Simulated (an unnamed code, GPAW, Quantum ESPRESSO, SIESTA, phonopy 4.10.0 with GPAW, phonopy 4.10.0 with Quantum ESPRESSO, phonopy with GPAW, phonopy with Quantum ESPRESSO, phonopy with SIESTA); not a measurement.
# Pb (Lead): bases and programs for finite displacements

Wanted: supercells of Pb (Lead) of one size, with several sources of forces.

Program: Quantum ESPRESSO 7.5. Level of theory: DFT LDA, plane waves, GBRV ultrasoft pseudopotentials (first level). Results are calculated unless marked as measured.

**1. The starting structure**

The structure is cubic, space group Fm-3m (No. 225). Conventional cell: a = 4.950 Å, b = 4.950 Å, c = 4.950 Å, α = 90.00°, β = 90.00°, γ = 90.00°. Pb has 12 Pb at 3.50 Å nearest.

As a file:

```cif
data_structure
_symmetry_space_group_name_H-M 'P 1'
_symmetry_Int_Tables_number 1
_cell_length_a 3.5002
_cell_length_b 3.5002
_cell_length_c 3.5002
_cell_angle_alpha 60.000
_cell_angle_beta 60.000
_cell_angle_gamma 60.000
_cell_volume 30.32
loop_
_atom_site_label
_atom_site_type_symbol
_atom_site_fract_x
_atom_site_fract_y
_atom_site_fract_z
_atom_site_occupancy
Pb1 Pb 0.00000 0.00000 0.00000 1
```

**2. A first look**

A cheap run with smearing and empty bands tells whether the crystal has a gap, which sets the smearing width and the k meshes later on.

This step: DFT LDA, scalar-relativistic, plane waves, PAW; PAW set soft_1 (unnamed code).

File input.yaml:

```yaml
crystal:
  lattice:
    - [0.0, 2.47502, 2.47502]
    - [2.47502, 0.0, 2.47502]
    - [2.47502, 2.47502, 0.0]
  atoms:
    - { symbol: Pb, position: [0.0, 0.0, 0.0] }
kpoints:
  mp_grid: { grid: [6, 6, 6] }
hamiltonian:
  xc: lda
  pseudopotentials: { kind: paw, paw: { folder: soft_1 }, xc_functional: pbe }
scf:
  occupations: { method: gaussian, width: 0.1 }
output:
  forces: true
  stress: true
  eigenvalues: true
```

The run is started by

```bash
> dft run input.yaml --threads 4 --pin off --max-ram 9216MiB --backend cpu --events-out ev --progress --plain --runs-dir out
```

Numbers of over 12 decimals in the logs are rounded to 6 here.

What it wrote:

```text
Engine: dft, aarch64-unknown-linux-gnu
Pseudopotentials: kind: paw
Pseudopotential: Pb, paw, valence charge 14, recommended cutoff 420 eV (normal), soft_1/Pb.paw
Functional definition: SPW92
  exchange = slater_x
  correlation = pw_c
Crystal: 1 atoms, lattice volume = 30.323 Å³
Basis set: ecut = 420 eV, 609 PW (Γ)
Bands: 11, of which v1, the nominal top of the filled ones, is band 7 counted from 1 (6 counted from 0)
Symmetry: 48 space group operations
Space group: Fm-3m (ITA 225), of the structure as read, at distance tolerance 3.1e-5 Å
k-points: 16 of 216
Non-local potential: Pb, projectors of the file, l = 0: 2, l = 1: 2, l = 2: 2, l = 3: 1
PAW form: soft (Blöchl's): semilocal exchange-correlation on the pseudo side does not see the compensation charge
PAW frozen core: Pb, regenerated for the run's functional, and the local potential with it (the file was generated under x = pbe(κ = 0.804, μ = 0.219515), c = pbe(β = 0.066725))
[...]
E_aug_tail   = -0.000006  (compensation charges beyond the density's cutoff)
  E_ewald      = -1307.059754
  E_core_change = -0.077624  (= ΣΔE_core)
  E_smearing   = -0.005850  (= −TS)
  E_closure    = 0.000000  (closes the sum)
  Σ components = -11604.037652   (vs F -11604.037652, Δ=0.00e0)
--- Forces (eV/Å), atoms counted from 1 ---
  atom   1  Pb    -0.00000000     0.00000000    -0.00000000
  max |Σ_I F_I| component: 1.84e-30 eV/Å
--- Stress (GPa, compression-positive) ---
       -1.172108       0.000000      -0.000000
        0.000000      -1.172108      -0.000000
       -0.000000      -0.000000      -1.172108
  P = ⅓ Tr σ = -1.1721 GPa (-11.721 kbar)
--- Band table (eV; the first three rows and the last of 16) ---
  k-point 0: bands = [... 3 lower, -6.0041, -6.0041, -0.9972, 18.1380, 18.1380, 18.1380, 20.6509, 22.1875]
  k-point 1: bands = [... 3 lower, -5.9982, -5.9982, -0.4635, 14.0709, 17.5798, 17.5798, 20.0512, 23.4507]
  k-point 2: bands = [... 3 lower, -5.9199, -5.9199, 1.0853, 9.2557, 16.6967, 16.6967, 19.8096, 21.4219]
  k-point 15: bands = [... 3 lower, -5.9312, -5.8297, 4.0636, 8.4086, 10.7279, 11.3975, 19.6328, 20.5538]
[key lines of the parts left out:]
SCF converged after 6 iterations
Free energy (F): -11604.037652 eV
Fermi energy:    10.910325 eV
```

It took 0.88 s on 4 threads of Arm Neoverse V1, shared host; peak memory 0.24 GiB.

Numbers from this step:

```yaml
pressure: -1.172 GPa
volume_per_atom: 30.32 Å³
gap_on_the_k_mesh: 0 eV
```

No gap opens on this mesh, so smearing is kept; the start stands at -1.2 GPa.

**3. Relaxing the cell, Quantum ESPRESSO LDA**

A level has its own equilibrium cell, which is sought here; levels that aren't relaxed below take the first one's cell. Plane waves with GBRV ultrasoft potentials: the basis doesn't move with the atoms and converges with the cutoff.

This step: DFT LDA, plane waves, GBRV ultrasoft pseudopotentials (Quantum ESPRESSO 7.5).

File relax.py:

```python
import os
import numpy as np
from ase.io import read, write
from ase.calculators.espresso import Espresso, EspressoProfile
from ase.constraints import FixSymmetry
from ase.optimize import BFGS
from ase.filters import FrechetCellFilter

def calculator(label):
    return Espresso(profile=EspressoProfile(command='mpirun -n 4 pw.x -nk 4', pseudo_dir=os.path.abspath('pseudo')), directory=label,
                    pseudopotentials={'Pb': 'Pb.upf'}, kpts=(14, 14, 14),
                    input_data=dict(ecutwfc=54.0, ecutrho=324.0, occupations='smearing', smearing='fd', degauss=0.00735, conv_thr=1e-10,
                                    mixing_beta=0.7, electron_maxstep=200, tprnfor=True, tstress=True))

atoms = read('POSCAR')
atoms.set_constraint(FixSymmetry(atoms, symprec=1e-3))
atoms.calc = calculator('relax')
opt = BFGS(FrechetCellFilter(atoms), trajectory='relax.traj')
if not opt.run(fmax=0.002, steps=80):
    raise RuntimeError('relaxation not converged')
print('cell', atoms.cell.cellpar().round(4), 'volume per atom', round(atoms.get_volume() / len(atoms), 4))
```

File POSCAR:

```
Pb
 1.0000000000000000
     0.0000000000000000    2.4750200000000002    2.4750200000000002
     2.4750200000000002    0.0000000000000000    2.4750200000000002
     2.4750200000000002    2.4750200000000002    0.0000000000000000
 Pb 
   1
Direct
  0.0000000000000000  0.0000000000000000 -0.0000000000000000
```

The run is started by

```bash
> python relax.py
```

What it wrote:

```text
[clock times left out]
Step          Energy          fmax
BFGS:    0    -2231.745979        0.399155
BFGS:    1    -2231.751536        0.252668
BFGS:    2    -2231.754972        0.016900
BFGS:    3    -2231.754990        0.000240
cell [ 3.4484  3.4484  3.4484 60.     60.     60.    ] volume per atom 28.9952
```

Relaxation path:

```tsv
step	energy less that of the first step (eV)	volume (Å³)
1	0.0000	30.32
2	-0.0056	29.81
3	-0.0090	28.94
4	-0.0090	29.00
```

```tsv
conventional cell, symmetrised	before	after	change
a (Å)	4.950	4.877	-1.5 %
b (Å)	4.950	4.877	-1.5 %
c (Å)	4.950	4.877	-1.5 %
volume (Å³/atom)	30.32	29.00	-4.4 %
```

The relaxed structure:

```xyz
1
Lattice="0.0000 2.4384 2.4384 2.4384 0.0000 2.4384 2.4384 2.4384 0.0000" Properties=species:S:1:pos:R:3 pbc="T T T"
Pb    0.0000    0.0000    0.0000
```

Worked out from the results:

```yaml
volume_per_atom: 29.00 Å³
```

The cutoff is raised for this step, since the stress converges more slowly than the forces and a low one would shrink the cell.

**4. Displaced cells, Quantum ESPRESSO LDA (own cell)**

Moving one atom of a 2×2×2 supercell by 0.02 Å and reading all forces gives a row of force constants; symmetry keeps the number of cells small.

File forces.py:

```python
import os
import numpy as np
from ase.io import read, write
from ase.calculators.espresso import Espresso, EspressoProfile
from glob import glob

def calculator(label):
    return Espresso(profile=EspressoProfile(command='mpirun -n 4 pw.x -nk 4', pseudo_dir=os.path.abspath('pseudo')), directory=label,
                    pseudopotentials={'Pb': 'Pb.upf'}, kpts=(6, 6, 6),
                    input_data=dict(ecutwfc=40.0, ecutrho=240.0, occupations='smearing', smearing='fd', degauss=0.00735, conv_thr=1e-10,
                                    mixing_beta=0.7, electron_maxstep=200, tprnfor=True, tstress=False))

forces = []
for name in sorted(glob('POSCAR-*')):
    atoms = read(name, format='vasp')
    atoms.calc = calculator(name.replace('POSCAR', 'disp'))
    forces.append(atoms.get_forces())
    print(name, 'energy', round(atoms.get_potential_energy(), 6), 'eV  largest force', round(float(abs(forces[-1]).max()), 5), 'eV/A', flush=True)
np.save('forces.npy', np.array(forces))
```

File POSCAR:

```
Pb
 1.0000000000000000
     0.0000000000000000    2.4383643000000004    2.4383642999999999
     2.4383642999999995    0.0000000000000000    2.4383642999999995
     2.4383642999999995    2.4383642999999999    0.0000000000000000
 Pb 
   1
Direct
  0.0000000000000000  0.0000000000000000 -0.0000000000000000
```

File displace.py:

```python
import phonopy
from phonopy.interface.calculator import read_crystal_structure, write_supercells_with_displacements

cell, info = read_crystal_structure('POSCAR', interface_mode='vasp')
ph = phonopy.Phonopy(cell, supercell_matrix=[2, 2, 2], primitive_matrix='P')
ph.generate_displacements(distance=0.02)
write_supercells_with_displacements('vasp', ph.supercell, ph.supercells_with_displacements)
ph.save('phonopy_disp.yaml')
print(len(ph.supercells_with_displacements), 'displaced supercells of', len(ph.supercell), 'atoms')
```

The run is started by

```bash
> python displace.py
> python forces.py
```

What it wrote:

```text
POSCAR-001 energy -17853.903512 eV  largest force 0.02295 eV/A
```

The largest force component is 0.023 eV/Å. The forces are taken at 40 Ry, well under the cutoff of the relaxation, so they carry a larger basis error.

**5. From forces to phonons, Quantum ESPRESSO LDA (own cell)**

Forces over shifts give the constants, symmetry fills in the rest, and the drift of the forces is removed so that the acoustic modes vanish at Γ. Only wavevectors that fit the supercell are exact.

File phonons.py:

```python
import numpy as np
import phonopy

ph = phonopy.load('phonopy_disp.yaml', produce_fc=False, is_nac=False)
f = np.load('forces.npy')
ph.forces = f - f.mean(axis=1, keepdims=True)
ph.produce_force_constants()
ph.symmetrize_force_constants()
ph.run_mesh([2, 2, 2], is_gamma_center=True)
for q, w, x in zip(ph.mesh.qpoints, ph.mesh.weights, ph.mesh.frequencies):
    print('q', np.round(q, 4), 'weight', w, 'THz', np.round(x, 3))
ph.run_mesh([15, 15, 15], is_gamma_center=True)
ph.run_thermal_properties(temperatures=[100, 300], cutoff_frequency=0.05)
for t, F, S, C in zip(*ph.thermal_properties.thermal_properties):
    print(f'T {t:.0f} K  F {F:.3f} kJ/mol  S {S:.3f} J/K/mol  Cv {C:.3f} J/K/mol')
```

The run is started by

```bash
> python phonons.py
```

What it wrote:

```text
q [0. 0. 0.] weight 1 THz [0. 0. 0.]
q [-0.5  0.   0. ] weight 4 THz [1.009 1.009 2.189]
q [-0.5 -0.5  0. ] weight 3 THz [1.023 1.023 2.029]
T 100 K  F -1.247 kJ/mol  S 38.318 J/K/mol  Cv 24.047 J/K/mol
T 300 K  F -12.082 kJ/mol  S 65.312 J/K/mol  Cv 24.835 J/K/mol
```

Worked out from the results:

- share of modes beyond 3i cm⁻¹ on the dense interpolated mesh: 0
- mean frequency: 43.9 cm⁻¹
- Debye temperature (second moment): 86 K
- logarithmic mean frequency: 41.4 cm⁻¹
- lowest frequency on the path: 0 cm⁻¹
- lowest mode on the q mesh (acoustic ones at the zone centre apart): 33.66 cm⁻¹
- zero-point energy per atom: 8.16 meV
- heat capacity at 300 K: 24.84 J/(mol atoms K)
- vibrational entropy at 300 K: 65.35 J/(mol atoms K)

Frequencies (cm⁻¹) at each irreducible wavevector; negative means imaginary. Frequencies by wavevector:

```tsv
q (fractions)	star	mode 1	mode 2	mode 3
0 0 0	1	0	0	0
-0.5 0 0	4	33.66	33.66	73.01
-0.5 -0.5 0	3	34.11	34.11	67.68
```

Phonopy, no LO-TO term. The phonon branches at the labelled points (cm⁻¹):

```tsv
point	branch 1	branch 2	branch 3
Γ	0	0	0
halfway	29	29	51
X	34	34	68
halfway	34	40	66
U	34	50	62
jump to K	34	50	62
halfway	24	37	55
Γ	0	0	0
halfway	24	24	52
L	34	34	73
halfway	34	46	66
W	38	56	56
halfway	36	42	65
X	34	34	68
```

The phonon branches as a text plot (rows in cm⁻¹):

```
     71 |                                       *****
     68 |           ***                        *     *         **
     65 |          *   **                             *      **
     62 |         *      *                    *        *    *
     59 |        *        ******             *          ** *
     56 |       *         ***                            **
     53 |                    *  *                       *  *
     50 |      *                 *          *          *    *
     47 |                *    *                       *
     44 |     *         *      *           *         *       *
     41 |                         *                           *
     38 |    *         *        *                   *    ****
     35 |         ********                *      ********    ****
     32 |       **        ****   * *           **
     29 |   *  *              *          *    *
     26 |     *                ** *          *
     23 |    *                   *  *       *
     20 |  *                       *    *  *
     17 |   *                     *       *
     14 |                          **    *
     11 | **                        ***
      8 | *                          ** *
      5 |                            **
      2 |*                             *
         Γ           X  U|K            Γ         L        W     X
```

Harmonic thermodynamic functions per atom, summed by phonopy over a mesh off the zone centre; melting is ignored. Thermodynamic functions:

```tsv
T (K)	F_vib (meV/atom)	S (J/mol-atom/K)	C_V (J/mol-atom/K)
0	8.16	0	0
50	3.18	22.34	21.68
100	-12.95	38.35	24.05
200	-62.45	55.3	24.72
300	-125.3	65.35	24.84
400	-196.9	72.5	24.89
500	-275.1	78.06	24.91
600	-358.4	82.6	24.92
700	-446.1	86.44	24.93
800	-537.4	89.77	24.93
900	-632	92.71	24.93
1000	-729.5	95.34	24.93
```

The lowest mode on the 2×2×2 mesh, acoustic ones at Γ apart, lies at 34 cm⁻¹.

**6. The level's own cell, GPAW LDA**

A level has its own equilibrium cell, which is sought here; levels that aren't relaxed below take the first one's cell. Plane waves don't move with the atoms and converge with the cutoff; the PAW setups add fixed atomic parts.

This step: DFT LDA, scalar-relativistic, plane waves, GPAW PAW setups (GPAW 26.7.0).

File relax.py:

```python
import os
import numpy as np
from ase.io import read, write
from gpaw import GPAW, PW, FermiDirac
from ase.constraints import FixSymmetry
from ase.optimize import BFGS
from ase.filters import FrechetCellFilter

def calculator(label):
    return GPAW(mode=PW(650), xc='LDA', kpts={'size': (14, 14, 14), 'gamma': True}, occupations=FermiDirac(0.1),
                convergence={'forces': 1e-4, 'density': 1e-7}, maxiter=200, txt=label + '.txt')

atoms = read('POSCAR')
atoms.set_constraint(FixSymmetry(atoms, symprec=1e-3))
atoms.calc = calculator('relax')
opt = BFGS(FrechetCellFilter(atoms), trajectory='relax.traj')
if not opt.run(fmax=0.002, steps=80):
    raise RuntimeError('relaxation not converged')
print('cell', atoms.cell.cellpar().round(4), 'volume per atom', round(atoms.get_volume() / len(atoms), 4))
```

POSCAR is that of step 4.

The run is started by

```bash
> mpirun -n 4 gpaw python relax.py
```

What it wrote:

```text
[clock times left out]
Step          Energy          fmax
BFGS:    0       -4.540049        0.018917
BFGS:    1       -4.540061        0.011227
BFGS:    2       -4.540067        0.000054
cell [ 3.4461  3.4461  3.4461 60.     60.     60.    ] volume per atom 28.9374
cell [ 3.4461  3.4461  3.4461 60.     60.     60.    ] volume per atom 28.9374
cell [ 3.4461  3.4461  3.4461 60.     60.     60.    ] volume per atom 28.9374
cell [ 3.4461  3.4461  3.4461 60.     60.     60.    ] volume per atom 28.9374
```

Little changed from the start: no atom moved by 0.005 Å and no cell edge by 0.1 %.

Numbers from this step:

| Quantity | Value |
| --- | --- |
| volume per atom | 28.94 Å³ |

Its volume is 0.2 % below that of the first level. The cutoff is raised for this step, since the stress converges more slowly than the forces and a low one would shrink the cell.

**7. Forces on displaced supercells, GPAW LDA (own cell)**

File forces.py:

```python
import os
import numpy as np
from ase.io import read, write
from gpaw import GPAW, PW, FermiDirac
from glob import glob
from ase.parallel import parprint, world

def calculator(label):
    return GPAW(mode=PW(600), xc='LDA', kpts={'size': (6, 6, 6), 'gamma': True}, occupations=FermiDirac(0.1),
                convergence={'forces': 1e-4, 'density': 1e-7}, maxiter=200, txt=label + '.txt')

forces = []
for name in sorted(glob('POSCAR-*')):
    atoms = read(name, format='vasp')
    atoms.calc = calculator(name.replace('POSCAR', 'disp'))
    forces.append(atoms.get_forces())
    parprint(name, 'energy', round(atoms.get_potential_energy(), 6), 'eV  largest force', round(float(abs(forces[-1]).max()), 5), 'eV/A', flush=True)
if world.rank == 0:
    np.save('forces.npy', np.array(forces))
```

File POSCAR:

```
Pb
 1.0000000000000000
     0.0000000000000000    2.4367437999999995    2.4367437999999990
     2.4367437999999990    0.0000000000000000    2.4367437999999990
     2.4367437999999990    2.4367437999999990    0.0000000000000000
 Pb 
   1
Direct
  0.0000000000000000  0.0000000000000000 -0.0000000000000000
```

displace.py is that of step 4.

The run is started by

```bash
> python displace.py
> mpirun -n 4 gpaw python forces.py
```

What it wrote:

```text
POSCAR-001 energy -36.127229 eV  largest force 0.02248 eV/A
```

Worked out from the results:

- net force left over, by displaced cell: 0 eV/Å

The largest force component is 0.022 eV/Å.

**8. From forces to phonons, GPAW LDA (own cell)**

phonons.py is that of step 5.

The run is started by

```bash
> python phonons.py
```

What it wrote:

```text
q [0. 0. 0.] weight 1 THz [-0. -0. -0.]
q [-0.5  0.   0. ] weight 4 THz [0.992 0.992 2.184]
q [-0.5 -0.5  0. ] weight 3 THz [0.971 0.971 2.032]
T 100 K  F -1.289 kJ/mol  S 38.715 J/K/mol  Cv 24.065 J/K/mol
T 300 K  F -12.205 kJ/mol  S 65.717 J/K/mol  Cv 24.837 J/K/mol
```

Numbers from this step:

```yaml
mean_frequency: 43.3 cm⁻¹
debye_temperature_second_moment: 85 K
logarithmic_mean_frequency: 40.7 cm⁻¹
lowest_mode_on_the_q_mesh_acoustic_ones_at_the_zone_centre_apart: 32.4 cm⁻¹
zero_point_energy_per_atom: 8.05 meV
vibrational_entropy_at_300_k: 65.76 J/(mol atoms K)
```

Frequencies (cm⁻¹) at each irreducible wavevector; negative means imaginary. Frequencies by wavevector:

```tsv
q (fractions)	star	mode 1	mode 2	mode 3
0 0 0	1	0	0	0
-0.5 0 0	4	33.1	33.1	72.85
-0.5 -0.5 0	3	32.4	32.4	67.78
```

Phonopy, no LO-TO term. Phonon branches along the path, in cm⁻¹:

```tsv
point	branch 1	branch 2	branch 3
Γ	0	0	0
halfway	28	28	51
X	32	32	68
halfway	32	38	66
U	32	50	62
jump to K	32	50	62
halfway	24	37	54
Γ	0	0	0
halfway	23	23	52
L	33	33	73
halfway	33	46	66
W	36	56	56
halfway	34	41	65
X	32	32	68
```

The phonon branches as a text plot (rows in cm⁻¹):

```
     71 |                                       *****
     68 |           ****                       *     *         **
     65 |          *    *                             *      **
     62 |         *      *                    *        *    *
     59 |        *        ******             *          *  *
     56 |       *           *                            **
     53 |                 ** *  *                       ** *
     50 |      *                 *          *          *    *
     47 |                *    *                       *
     44 |     *                            *         *       *
     41 |               *      *  *
     38 |    *         *        *                   *         *
     35 |             *                   *       **   *********
     32 |        ************    * *           ********        **
     29 |   *  **            **          *    *
     26 |     *                *  *          *
     23 |    *                  *   *       *
     20 |  *                     * *    *  *
     17 |   *                     *       *
     14 |                          **    *
     11 | **                         **
      8 |                           *** *
      5 | *                          **
      2 |*                             *
         Γ           X  U|K            Γ         L        W     X
```

Harmonic thermodynamic functions per atom, summed by phonopy over a mesh off the zone centre; melting is ignored. Thermodynamic functions:

```tsv
T (K)	F_vib (meV/atom)	S (J/mol-atom/K)	C_V (J/mol-atom/K)
0	8.05	0	0
50	2.95	22.71	21.74
100	-13.38	38.75	24.07
200	-63.3	55.7	24.72
300	-126.6	65.76	24.84
400	-198.6	72.91	24.89
500	-277.2	78.47	24.91
600	-360.9	83.01	24.92
700	-449	86.85	24.93
800	-540.8	90.18	24.93
900	-635.8	93.11	24.93
1000	-733.7	95.74	24.93
```

The highest mode goes from 73.0 cm⁻¹ in the first level to 72.8 cm⁻¹, in a cell 0.2 % smaller.

(Part 1 of 2 ends here.)

[Host names and launcher messages were left out of these logs when they were recorded.]

[Logs are printed without paths, hosts, clocks, repeated set-up lines and the standing remarks that a program may print on its own settings, such as how far it seeks lower states.]

[Hosts, paths, dates, database ids (printed as entryN), source tags and the programs' standing remarks are cut or masked in the printed files.]
